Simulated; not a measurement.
**Angle-resolved view of the (100) face of bcc Ba (6-atom slab)**

How far below the vacuum do the levels of the (100) face of bcc Ba (6-atom slab) lie, and where along the normal do they sit? Spin–orbit coupling is left out of the bands unless a step names it.

Calculated with an electronic-structure code; DFT, PBEsol, plane-wave PAW, default files, scalar-relativistic.

## (1) The structure

The cell holds 6 atoms: 6 Ba. Cell: a = 5.013 Å, b = 5.013 Å, c = 28.532 Å, α = 90.0°, β = 90.0°, γ = 90.0°. It derives from Ba. How the cell was made: stoichiometric; both faces alike. Regions: L1, 1 atom (1 Ba); L2, 1 atom (1 Ba); L3, 1 atom (1 Ba); mid, 1 atom (1 Ba); rest, 2 atoms (2 Ba). Vacuum lies along c.

## (2) Relaxation

Levels and vacuum steps follow bond lengths, so the atoms are relaxed first. 2 atoms are held to stand for the bulk.

input.yaml reads:

```yaml
crystal:
  lattice:
    - [5.013, 0.0, 0.0]
    - [0.0, 5.013, 0.0]
    - [0.0, 0.0, 28.5325]
  atoms:
    - { symbol: Ba, position: [1.0, 1.0, 0.719617979] }
    - { symbol: Ba, position: [0.5, 0.5, 0.631770788] }
    - { symbol: Ba, position: [1.0, 1.0, 0.543923596] }
    - { symbol: Ba, position: [0.5, 0.5, 0.456076404] }
    - { symbol: Ba, position: [1.0, 1.0, 0.368229212] }
    - { symbol: Ba, position: [0.5, 0.5, 0.280382021] }
kpoints:
  mp_grid: { grid: [6, 6, 1] }
scf:
  occupations: { method: fermi_dirac, width: 0.05 }
  n_extra_bands: 8
hamiltonian:
  xc: pbesol
  pseudopotentials: { kind: paw }
output:
  forces: true
  write_potential: true
  volumetric_format: []
relax:
  f_tol: 0.03
  max_steps: 45
  constraints: [{ sites: [2, 3] }]
```

Command:

```
$ dft run input.yaml --threads 4 --pin off --max-ram 10240MiB --backend cpu --events-out ev --progress --plain --runs-dir out
```

Numbers of over 12 decimals in the logs are rounded to 6 here.

Output:

```text
scf.n_extra_bands = 8 over 30 filled bands (N_el = 60.0): the run solves 38 bands
Engine: dft, x86_64-unknown-linux-gnu
Pseudopotentials: kind: paw
Pseudopotential: Ba, paw, valence charge 10, recommended cutoff 420 eV (normal), Ba.paw
Functional definition: PBEsol
  exchange = pbesol_x
  correlation = pbesol_c
Crystal: 6 atoms, lattice volume = 717.027 Å³
Basis set: ecut = 420 eV, 14059 PW (Γ), exchange–correlation on 72×72×384 points (8 copies of the dense FFT grid, shifted against one another)
Bands: 38, of which v1, the nominal top of the filled ones, is band 30 counted from 1 (29 counted from 0)
Symmetry: 16 space group operations
Space group: P4/nmm (ITA 129), of the structure as read, at distance tolerance 9.0e-5 Å
k-points: 10 of 36
Non-local potential: Ba, projectors of the file, l = 0: 3, l = 1: 2, l = 2: 2, l = 3: 2
PAW form: soft (Blöchl's): semilocal exchange-correlation on the pseudo side does not see the compensation charge
PAW frozen core: Ba, regenerated for the run's functional, and the local potential with it (the file was generated under x = pbe(κ = 0.804, μ = 0.219515), c = pbe(β = 0.066725))
PAW one-centre angular grid: Ba, 194 points (default); XC on 64 Gauss nodes
Initial density: superposition of atomic densities (neutral atoms: chi_scale 0, normalization atom), corrected by the library's trained network
Initial wavefunctions: pseudopotential atomic-orbital guess
Functional: x = pbesol(κ = 0.804, μ = 0.123457), c = pbesol(β = 0.046)
SCF iter   1: F=—  HF=-35174.453674 eV  |F-HF|=—  |Δ(HF+E_count)|=         —  Δρ=1.34e-3  dr2=5.99e-2  ethr=1.77e-3  ⟨swp⟩=17.1  Hψ=2964  notcnv=0
preconditioner: auto → LDOS  [metal: Δε(μ)=0.067 eV  Ē_g=1.365 eV  σ=0.050 eV  W_gap=0.31  n_scr=72 (ndim 8)  ℏωp=4.8 eV  f_vac=0.395  D(μ)=7.60/eV (n_scr^D=32)  β→1.0]
SCF iter   2: F=—  HF=-35174.451900 eV  |F-HF|=—  |Δ(HF+E_count)|=   1.77e-3  Δρ=3.81e-4  dr2=1.35e-2  ethr=9.98e-5  ⟨swp⟩=3.6  Hψ=630  notcnv=0
SCF iter   3: F=—  HF=-35174.451926 eV  |F-HF|=—  |Δ(HF+E_count)|=   2.61e-5  Δρ=1.40e-4  dr2=5.31e-4  ethr=2.25e-5  ⟨swp⟩=1.4  Hψ=385  notcnv=0
SCF iter   4: F=—  HF=-35174.452022 eV  |F-HF|=—  |Δ(HF+E_count)|=   9.66e-5  Δρ=4.51e-5  dr2=3.74e-5  ethr=8.86e-7  ⟨swp⟩=3.0  Hψ=705  notcnv=0
iter 5 did not close the SCF: its close was put off for the readings that it lacked (scf_convergence_deferred on its scf_iter line)
SCF iter   5: F=-35174.452020 eV  HF=-35174.452024 eV  |F-HF|=4.18e-6  |Δ(HF+E_count)|=   1.92e-6  Δρ=1.64e-5  dr2=5.72e-6  ethr=6.24e-8  ⟨swp⟩=2.3  Hψ=623  notcnv=0
SCF iter   6: F=-35174.452023 eV  HF=-35174.452023 eV  |F-HF|=1.83e-7  |Δ(HF+E_count)|=   8.19e-7  Δρ=4.33e-6  dr2=3.02e-7  ethr=9.54e-9  ⟨swp⟩=11.9  Hψ=3541  notcnv=0
SCF 1 converged in 6 iterations: F = -35174.452023 eV  dr2 = 3.02e-7
  greatest PAW one-centre occupation: 0.959 electrons in one spin orbital (limit 2), on the Ba atom at site 5 (counted from 0), in its partial waves of l = 0
relax step   1: F+E_penalty+E_count = -35174.45202315 eV  Δ(F+E_penalty+E_count) = +0.000e0 eV  max|allowed force component| = 1.270e-1 eV/Å  Δτ_max = 0.0000 Å  (6 SCF iters, dr2 threshold 2.25e-5 eV, accepted)
Initial density: handed on by an earlier stage of this run
Initial wavefunctions: those handed on with the density
iter 1 solved again at ethr=3.17e-4 eV; its pass at ethr=3.10e-3 eV (dr2=1.90e-1 eV) is discarded
SCF iter   1: F=—  HF=-35174.480480 eV  |F-HF|=—  |Δ(HF+E_count)|=         —  Δρ=8.84e-4  dr2=1.90e-1  ethr=3.17e-4  ⟨swp⟩=1.4  Hψ=1526  notcnv=0
preconditioner: auto → LDOS  [metal: Δε(μ)=0.059 eV  Ē_g=1.366 eV  σ=0.050 eV  W_gap=0.29  n_scr=72 (ndim 8)  ℏωp=4.8 eV  f_vac=0.402  D(μ)=7.91/eV (n_scr^D=32)  β→1.0]
SCF iter   2: F=—  HF=-35174.473535 eV  |F-HF|=—  |Δ(HF+E_count)|=   6.94e-3  Δρ=3.16e-4  dr2=1.34e-2  ethr=3.17e-4  ⟨swp⟩=1.9  Hψ=405  notcnv=0
SCF iter   3: F=—  HF=-35174.473344 eV  |F-HF|=—  |Δ(HF+E_count)|=   1.91e-4  Δρ=1.08e-4  dr2=7.41e-4  ethr=2.23e-5  ⟨swp⟩=1.7  Hψ=393  notcnv=0
SCF iter   4: F=—  HF=-35174.473527 eV  |F-HF|=—  |Δ(HF+E_count)|=   1.83e-4  Δρ=5.53e-5  dr2=4.99e-5  ethr=1.24e-6  ⟨swp⟩=2.5  Hψ=638  notcnv=0
SCF iter   5: F=—  HF=-35174.473519 eV  |F-HF|=—  |Δ(HF+E_count)|=   8.01e-6  Δρ=1.13e-5  dr2=2.61e-6  ethr=8.32e-8  ⟨swp⟩=2.0  Hψ=634  notcnv=0
SCF iter   6: F=-35174.473519 eV  HF=-35174.473519 eV  |F-HF|=7.13e-8  |Δ(HF+E_count)|=   1.09e-7  Δρ=3.38e-6  dr2=2.05e-7  ethr=1.68e-9  ⟨swp⟩=12.9  Hψ=3318  notcnv=0
SCF 2 converged in 6 iterations: F = -35174.473519 eV  dr2 = 2.05e-7
relax step   2: F+E_penalty+E_count = -35174.47351908 eV  Δ(F+E_penalty+E_count) = -2.150e-2 eV  max|allowed force component| = 7.775e-2 eV/Å  Δτ_max = 0.0756 Å  (6 SCF iters, dr2 threshold 1.01e-6 eV, accepted)
iter 1 solved again at ethr=4.51e-4 eV; its pass at ethr=3.10e-3 eV (dr2=2.70e-1 eV) is discarded
SCF iter   1: F=—  HF=-35174.503399 eV  |F-HF|=—  |Δ(HF+E_count)|=         —  Δρ=1.28e-3  dr2=2.63e-1  ethr=4.51e-4  ⟨swp⟩=1.1  Hψ=1578  notcnv=0
preconditioner: auto → LDOS  [metal: Δε(μ)=0.044 eV  Ē_g=1.366 eV  σ=0.050 eV  W_gap=0.21  n_scr=72 (ndim 8)  ℏωp=4.8 eV  f_vac=0.413  D(μ)=7.69/eV (n_scr^D=32)  β→1.0]
SCF iter   2: F=—  HF=-35174.491689 eV  |F-HF|=—  |Δ(HF+E_count)|=   1.17e-2  Δρ=4.16e-4  dr2=1.44e-2  ethr=4.38e-4  ⟨swp⟩=2.4  Hψ=456  notcnv=0
SCF iter   3: F=—  HF=-35174.492165 eV  |F-HF|=—  |Δ(HF+E_count)|=   4.75e-4  Δρ=1.64e-4  dr2=1.49e-3  ethr=2.41e-5  ⟨swp⟩=2.0  Hψ=439  notcnv=0
SCF iter   4: F=—  HF=-35174.492177 eV  |F-HF|=—  |Δ(HF+E_count)|=   1.29e-5  Δρ=8.27e-5  dr2=9.14e-5  ethr=2.48e-6  ⟨swp⟩=2.0  Hψ=610  notcnv=0
SCF iter   5: F=—  HF=-35174.492325 eV  |F-HF|=—  |Δ(HF+E_count)|=   1.48e-4  Δρ=1.73e-5  dr2=8.28e-6  ethr=1.52e-7  ⟨swp⟩=2.0  Hψ=636  notcnv=0
SCF iter   6: F=—  HF=-35174.492325 eV  |F-HF|=—  |Δ(HF+E_count)|=   3.55e-7  Δρ=4.95e-6  dr2=3.62e-7  ethr=1.38e-8  ⟨swp⟩=2.0  Hψ=439  notcnv=0
SCF iter   7: F=-35174.492325 eV  HF=-35174.492325 eV  |F-HF|=2.08e-8  |Δ(HF+E_count)|=   3.50e-8  Δρ=1.31e-6  dr2=4.31e-8  ethr=1.67e-10  ⟨swp⟩=11.8  Hψ=3095  notcnv=0
SCF 3 converged in 7 iterations: F = -35174.492325 eV  dr2 = 4.31e-8
relax step   3: F+E_penalty+E_count = -35174.49232499 eV  Δ(F+E_penalty+E_count) = -1.881e-2 eV  max|allowed force component| = 5.292e-2 eV/Å  Δτ_max = 0.1414 Å  (7 SCF iters, accepted)
[...]
relax step   4: F+E_penalty+E_count = -35174.49692287 eV  Δ(F+E_penalty+E_count) = -4.598e-3 eV  max|allowed force component| = 2.611e-3 eV/Å  Δτ_max = 0.0866 Å  (6 SCF iters, dr2 threshold 1.05e-6 eV, accepted)
iter 1 solved again at ethr=4.26e-10 eV; its pass at ethr=3.10e-3 eV (dr2=2.55e-7 eV) is discarded
SCF iter   1: F=—  HF=-35174.496913 eV  |F-HF|=—  |Δ(HF+E_count)|=         —  Δρ=3.90e-6  dr2=2.55e-7  ethr=4.26e-10  ⟨swp⟩=1.0  Hψ=1002  notcnv=0
preconditioner: auto → LDOS  [metal: Δε(μ)=0.056 eV  Ē_g=1.357 eV  σ=0.050 eV  W_gap=0.27  n_scr=72 (ndim 8)  ℏωp=4.8 eV  f_vac=0.415  D(μ)=7.54/eV (n_scr^D=32)  β→1.0]
SCF iter   2: F=-35174.496923 eV  HF=-35174.496923 eV  |F-HF|=5.02e-8  |Δ(HF+E_count)|=   9.56e-6  Δρ=2.00e-6  dr2=8.11e-8  ethr=1.67e-10  ⟨swp⟩=9.4  Hψ=2877  notcnv=0
SCF 5 converged in 2 iterations: F = -35174.496923 eV  dr2 = 8.11e-8
relax step   5: F+E_penalty+E_count = -35174.49692290 eV  Δ(F+E_penalty+E_count) = -2.744e-8 eV  max|allowed force component| = 2.568e-3 eV/Å  Δτ_max = 0.0000 Å  (2 SCF iters, accepted)
NSCF: frozen V_eff on 10 k-points
the band table was solved once a step of the walk had ended and its energy, with any forces and stress, was formed, with the checks that follow a solve (1888 applications of the Hamiltonian). They found nothing against the state; the energy, forces and stress were not computed again (output.eigenvalues in the input reference)
WARN: The output density's exchange-correlation potential varies sharply where the density is thin. Do not read a vacuum level from v_tot or v_xc, or from such a field of the output density. On a cell that repeats whose density bears no net charge and no dipole along the vacuum's axis use v_es (v_loc + v_h of the components); under efield.dipole_correction with no amplitude use v_es + v_field, which holds any externa [...]
SCF converged after 2 iterations
Free energy (F): -35174.496923 eV
Harris-Foulkes:  -35174.496923 eV  (|F-HF|=5.02e-8)
Internal energy: -35174.431776 eV  (E = F + TS)
E sigma→0 (E₀):  -35174.464349 eV
Entropy (-TS):   -0.065147 eV (-10.858 meV/atom)
Fermi energy:    1.960038 eV
--- Per-component energies (eV) ---
  E_band       = -746.280552
  E_kinetic    = 997.287987
  E_local      = -17844.645171  (includes V_loc(G=0)·N_el)
  E_nonlocal   = 350.686059
  E_hartree    = 8384.856781
  E_xc         = -988.905157
  E_vxc        = -797.519575  (∫ρ·V_xc dr)
  E_paw        = -30842.845693  (= ΣΔE_a)
  E_vpaw       = -221.791059  (= ΣTr[D̂ρ^β])
  E_aug_tail   = -0.000012  (compensation charges beyond the density's cutoff)
  E_ewald      = 4768.224830
  E_core_change = 0.908599  (= ΣΔE_core)
  E_smearing   = -0.065147  (= −TS)
  E_closure    = 0.000000  (closes the sum)
  Σ components = -35174.496923   (vs F -35174.496923, Δ=0.00e0)
--- Forces (eV/Å), atoms counted from 1 ---
  atom   1  Ba    -0.00000000     0.00000000     0.00252674
  atom   2  Ba     0.00000000     0.00000000     0.00256804
  atom   3  Ba     0.00000000     0.00000000    -0.03540993
  atom   4  Ba     0.00000000     0.00000000     0.03540993
  atom   5  Ba     0.00000000     0.00000000    -0.00256804
  atom   6  Ba     0.00000000     0.00000000    -0.00252674
  max |Σ_I F_I| component: 6.94e-18 eV/Å
--- Band table (eV; the first three rows and the last of 10) ---
  k-point 0: bands = [... 26 lower, 0.5225, 1.2345, 1.4062, 1.5499, 1.6889, 1.7007, 2.2878, 2.7023, ... 4 higher]
  k-point 1: bands = [... 26 lower, 0.6714, 1.3074, 1.5534, 1.6738, 1.6843, 1.9161, 2.3277, 2.6693, ... 4 higher]
  k-point 2: bands = [... 26 lower, 0.9577, 1.2873, 1.5308, 1.6675, 1.9945, 2.2919, 2.5276, 2.7055, ... 4 higher]
  k-point 9: bands = [... 26 lower, 1.7089, 1.7089, 2.3184, 2.3184, 2.3635, 2.3635, 2.4744, 2.4744, ... 4 higher]
--- Relaxed structure (5 steps of the walk, 5 accepted, 0 SCFs on fresh bases) ---
  F+E_penalty+E_count = -35174.49692290 eV   max|allowed force component| = 2.568e-3 eV/Å
  atoms:
    - { symbol: Ba, position: [1.0, 1.0, 0.709113] }
    - { symbol: Ba, position: [0.5, 0.5, 0.622984] }
    - { symbol: Ba, position: [1.0, 1.0, 0.543924] }
    - { symbol: Ba, position: [0.5, 0.5, 0.456076] }
    - { symbol: Ba, position: [1.0, 1.0, 0.377016] }
    - { symbol: Ba, position: [0.5, 0.5, 0.290887] }
```

Run time: 14 s. Hardware: 4 threads of Intel Xeon 6975P-C (Granite Rapids), shared host; peak memory 1.3 GiB.

Step by step:

```
step  energy less that of the first step (eV)  largest force component (eV/Å)
   1                                   0.0000                          0.1270
   2                                  -0.0215                          0.0777
   3                                  -0.0403                          0.0529
   4                                  -0.0449                          0.0026
   5                                  -0.0449                          0.0026
```

The run keeps the 16 symmetry operations that it works with, so distortions that break them were not tested.

The atoms that moved most (Å):

```
atom     dx     dy      dz  length
 Ba1  0.000  0.000  -0.300   0.300
 Ba6  0.000  0.000   0.300   0.300
 Ba2  0.000  0.000  -0.251   0.251
 Ba5  0.000  0.000   0.251   0.251
```

The relaxed structure:

```cif
data_structure
_symmetry_space_group_name_H-M 'P 1'
_symmetry_Int_Tables_number 1
_cell_length_a 5.0130
_cell_length_b 5.0130
_cell_length_c 28.5325
_cell_angle_alpha 90.000
_cell_angle_beta 90.000
_cell_angle_gamma 90.000
_cell_volume 717.03
loop_
_atom_site_label
_atom_site_type_symbol
_atom_site_fract_x
_atom_site_fract_y
_atom_site_fract_z
_atom_site_occupancy
Ba1 Ba 0.00000 0.00000 0.70911 1
Ba2 Ba 0.50000 0.50000 0.62298 1
Ba3 Ba 0.00000 0.00000 0.54392 1
Ba4 Ba 0.50000 0.50000 0.45608 1
Ba5 Ba 0.00000 0.00000 0.37702 1
Ba6 Ba 0.50000 0.50000 0.29089 1
```

Numbers from this step:

| Item | Value |
| --- | --- |
| free energy | -35174.4969 eV |
| energy at zero smearing | -35174.4643 eV |
| smearing term TS | 0.06515 eV |
| Fermi energy | 1.960 eV |
| symmetry operations | 16 |
| work function, upper face | 2.397 eV |
| work function, lower face | 2.397 eV |

The relaxation ends 7.5 meV an atom lower, with a largest force component of 0.0026 eV/Å on the free atoms.

## (3) Layer-resolved bands, DOS and potential

The main run: bands along the zone's path, each state's share in the top and middle regions, the DOS and the planar potential.

input.yaml reads:

```yaml
crystal:
  lattice:
    - [5.013, 0.0, 0.0]
    - [0.0, 5.013, 0.0]
    - [0.0, 0.0, 28.5325]
  atoms:
    - { symbol: Ba, position: [1.0, 1.0, 0.709113001] }
    - { symbol: Ba, position: [0.5, 0.5, 0.6229835306] }
    - { symbol: Ba, position: [1.0, 1.0, 0.543923596] }
    - { symbol: Ba, position: [0.5, 0.5, 0.456076404] }
    - { symbol: Ba, position: [1.0, 1.0, 0.3770164694] }
    - { symbol: Ba, position: [0.5, 0.5, 0.290886999] }
kpoints:
  mp_grid: { grid: [8, 8, 1] }
scf:
  occupations: { method: fermi_dirac, width: 0.05 }
  n_extra_bands: 21
hamiltonian:
  xc: pbesol
  pseudopotentials: { kind: paw }
output:
  forces: true
  write_potential: true
  volumetric_format: []
  efg: { contact_densities: true }
  dos:
    projected: true
    de: 0.05
    e_range: [-30, 12]
    method: { smearing: { sigma: 0.15, scheme: gaussian } }
  eigenstates:
    kpoints:
      - [0.5, 0.5, 0.0]
      - [0.475, 0.475, 0.0]
      - [0.45, 0.45, 0.0]
      - [0.425, 0.425, 0.0]
      - [0.4, 0.4, 0.0]
      - [0.375, 0.375, 0.0]
      # [... 40 more points ...]
      - [0.5, 0.42857143, 0.0]
      - [0.5, 0.46428571, 0.0]
    e_range: [-8.0, 4.0]
    unfold:
      supercell_matrix: [[1, 0, 0], [0, 1, 0], [0, 0, 1]]
      layers:
        axis: 3
        edges: [0.150696, 0.416546, 0.416646, 0.583353, 0.583453, 0.849304]
```

Output:

```text
[...]
Ba: output.efg is read without spin–orbit coupling, which moves field gradients at and beside such atoms by some per cent and up to a factor of two; PAW files take it under magnetization.noncollinear and magnetization.spin_orbit
[...]
Crystal: 6 atoms, lattice volume = 717.027 Å³
Basis set: ecut = 420 eV, 14059 PW (Γ), exchange–correlation on 72×72×384 points (8 copies of the dense FFT grid, shifted against one another)
Bands: 51, of which v1, the nominal top of the filled ones, is band 30 counted from 1 (29 counted from 0)
Symmetry: 16 space group operations
[...]
k-points: 15 of 64
[...]
SCF iter   1: F=—  HF=-35174.513081 eV  |F-HF|=—  |Δ(HF+E_count)|=         —  Δρ=1.34e-3  dr2=4.03e-2  ethr=1.77e-3  ⟨swp⟩=15.3  Hψ=6183  notcnv=0  defer=22
[...]
SCF iter   7: F=-35174.512295 eV  HF=-35174.512295 eV  |F-HF|=4.10e-9  |Δ(HF+E_count)|=   7.81e-8  Δρ=1.08e-6  dr2=1.70e-8  ethr=1.67e-10  ⟨swp⟩=23.5  Hψ=6796  notcnv=0
SCF 1 converged in 7 iterations: F = -35174.512295 eV  dr2 = 1.70e-8
[...]
NSCF: frozen V_eff on 48 k-points
[...]
SCF converged after 7 iterations
Free energy (F): -35174.512295 eV
[...]
Internal energy: -35174.458815 eV  (E = F + TS)
E sigma→0 (E₀):  -35174.485555 eV
Entropy (-TS):   -0.053480 eV (-8.913 meV/atom)
Fermi energy:    1.941751 eV
[...]
--- Forces (eV/Å), atoms counted from 1 ---
  atom   1  Ba     0.00000000     0.00000000     0.01002899
  atom   2  Ba     0.00000000     0.00000000     0.00132465
  atom   3  Ba     0.00000000     0.00000000    -0.06807628
  atom   4  Ba     0.00000000     0.00000000     0.06807628
  atom   5  Ba     0.00000000     0.00000000    -0.00132465
  atom   6  Ba     0.00000000     0.00000000    -0.01002899
  max |Σ_I F_I| component: 0.00e0 eV/Å
--- PAW observables at the nuclei: V_zz in 10²¹ V/m², potentials from the cell's mean, atoms counted from 1 ---
  atom   1  Ba V_zz =    +2.094373   η = 0.0000   by run symmetry: allowed
            electrostatic potential = -9613.386521 V   contact ρ = 2062692.729692 e/Å³
  atom   2  Ba V_zz =    +2.053084   η = 0.0000   by run symmetry: allowed
            electrostatic potential = -9614.210506 V   contact ρ = 2062688.967368 e/Å³
  atom   3  Ba V_zz =    -0.683138   η = 0.0000   by run symmetry: allowed
            electrostatic potential = -9614.180522 V   contact ρ = 2062689.877380 e/Å³
  atom   4  Ba V_zz =    -0.683138   η = 0.0000   by run symmetry: allowed
            electrostatic potential = -9614.180522 V   contact ρ = 2062689.877380 e/Å³
  atom   5  Ba V_zz =    +2.053084   η = 0.0000   by run symmetry: allowed
            electrostatic potential = -9614.210506 V   contact ρ = 2062688.967368 e/Å³
  atom   6  Ba V_zz =    +2.094373   η = 0.0000   by run symmetry: allowed
            electrostatic potential = -9613.386521 V   contact ρ = 2062692.729692 e/Å³
--- Band table (eV; the first three rows and the last of 15) ---
  k-point 0: bands = [... 26 lower, 0.5240, 1.2355, 1.4116, 1.5580, 1.6906, 1.7009, 2.2896, 2.6991, ... 17 higher]
  k-point 1: bands = [... 26 lower, 0.6115, 1.2852, 1.5012, 1.6345, 1.6870, 1.8254, 2.3051, 2.6883, ... 17 higher]
  k-point 2: bands = [... 26 lower, 0.8193, 1.3238, 1.6224, 1.6698, 1.8342, 2.1260, 2.4252, 2.6517, ... 17 higher]
  k-point 14: bands = [... 26 lower, 1.7077, 1.7077, 2.3220, 2.3220, 2.3647, 2.3647, 2.4724, 2.4724, ... 17 higher]
```

Wall time 19 s (4 threads); peak memory 1.9 GiB; 74 s of CPU time.

The column dr2 measures how far the density is from self-consistency, as an energy; F and HF (Harris–Foulkes) agree once it is small.

Numbers from this step:

- free energy: -35174.5123 eV
- energy at zero smearing: -35174.4856 eV
- smearing term TS: 0.05348 eV
- Fermi energy: 1.942 eV
- zero of energy: Fermi level
- share of occupied states in no projected shell: 0.0599 of the occupied states in the window
- DOS at the Fermi level: 7.159 states/eV/cell
- work function, upper face: 2.412 eV
- work function, lower face: 2.412 eV

A(k,E), total over k along the path and E. Zero: Fermi level.

Values in eV⁻¹, 12 rows by 16 columns, each cell a mean:
```
3.4 3.0 3.0 3.0 4.7 7.9 9.5 9.1 7.3 6.2 5.2 4.8 4.2 3.2 3.0 3.4
6.7 6.7 6.6 7.6 8.2 7.1 6.0 6.6 7.7 8.2 8.3 8.1 8.1 7.6 7.0 6.7
9.2 9.7 9.7 8.2 5.4 3.9 3.5 3.6 4.2 5.2 5.9 6.2 6.6 7.5 9.2 9.2
4.0 4.1 4.0 3.7 4.3 4.8 4.8 4.8 4.4 3.9 4.0 4.5 5.5 5.8 4.5 4.1
0.8 1.0 1.6 2.1 1.9 1.6 1.7 1.6 1.8 2.6 2.9 2.4 1.4 0.9 0.8 0.8
0.2 0.2 0.2 0.6 1.5 1.9 1.7 1.8 1.8 1.0 0.3 0.3 0.2 0.2 0.2 0.2
0.1 0.1 0.1 0.1 0.2 0.4 0.7 0.5 0.3 0.2 0.1 0.1 0.1 0.1 0.1 0.1
0.1 0.1 0.1 0.1 0.1 0.1 0.1 0.1 0.1 0.1 0.1 0.1 0.1 0.1 0.1 0.1
0.0 0.0 0.0 0.0 0.1 0.1 0.1 0.1 0.1 0.0 0.0 0.0 0.0 0.0 0.0 0.0
0.0 0.0 0.0 0.0 0.0 0.0 0.0 0.0 0.0 0.0 0.0 0.0 0.0 0.0 0.0 0.0
0.0 0.0 0.0 0.0 0.0 0.0 0.0 0.0 0.0 0.0 0.0 0.0 0.0 0.0 0.0 0.0
0.0 0.0 0.0 0.0 0.0 0.0 0.0 0.0 0.0 0.0 0.0 0.0 0.0 0.0 0.0 0.0
```
Columns: k along the path (Å⁻¹) from 0 to 2.14; rows upwards: E (eV) from -7.7 to 2.55.

A(k,E), top over k along the path and E. Zero: Fermi level.

Ten even steps from '0' (0.01 eV⁻¹) to '9' (4.11 eV⁻¹), each cell a mean:
```
333322223455555554333332222333
432233334579997656666655433234
567666788765556777666667776665
566666666544444566777776667665
999888754332223334555566667899
344555554432223333222222355543
333332223344444333333345654333
111122111111111112234543211111
000001111111111112210000000000
000000011111111111000000000000
000000000111111100000000000000
000000000000000000000000000000
000000000000000000000000000000
000000000000000000000000000000
000000000000000000000000000000
000000000000000000000000000000
000000000000000000000000000000
000000000000000000000000000000
000000000000000000000000000000
000000000000000000000000000000
000000000000000000000000000000
000000000000000000000000000000
```
Columns: k along the path (Å⁻¹) from 0 to 2.14; rows upwards: E (eV) from -7.7 to 2.55.

(Part 1 of 3 ends here.)

[Logs are printed without paths, hosts, clocks, repeated set-up lines and the standing remarks that a program may print on its own settings, such as how far it seeks lower states.]

[Hosts, paths, dates, database ids (printed as entryN), source tags and the programs' standing remarks are cut or masked in the printed files.]

[Maps of the electrostatic potential energy from the program leave out the sawtooth potential of an applied field or a dipole correction, so their vacuum need not be flat; work functions include it.]
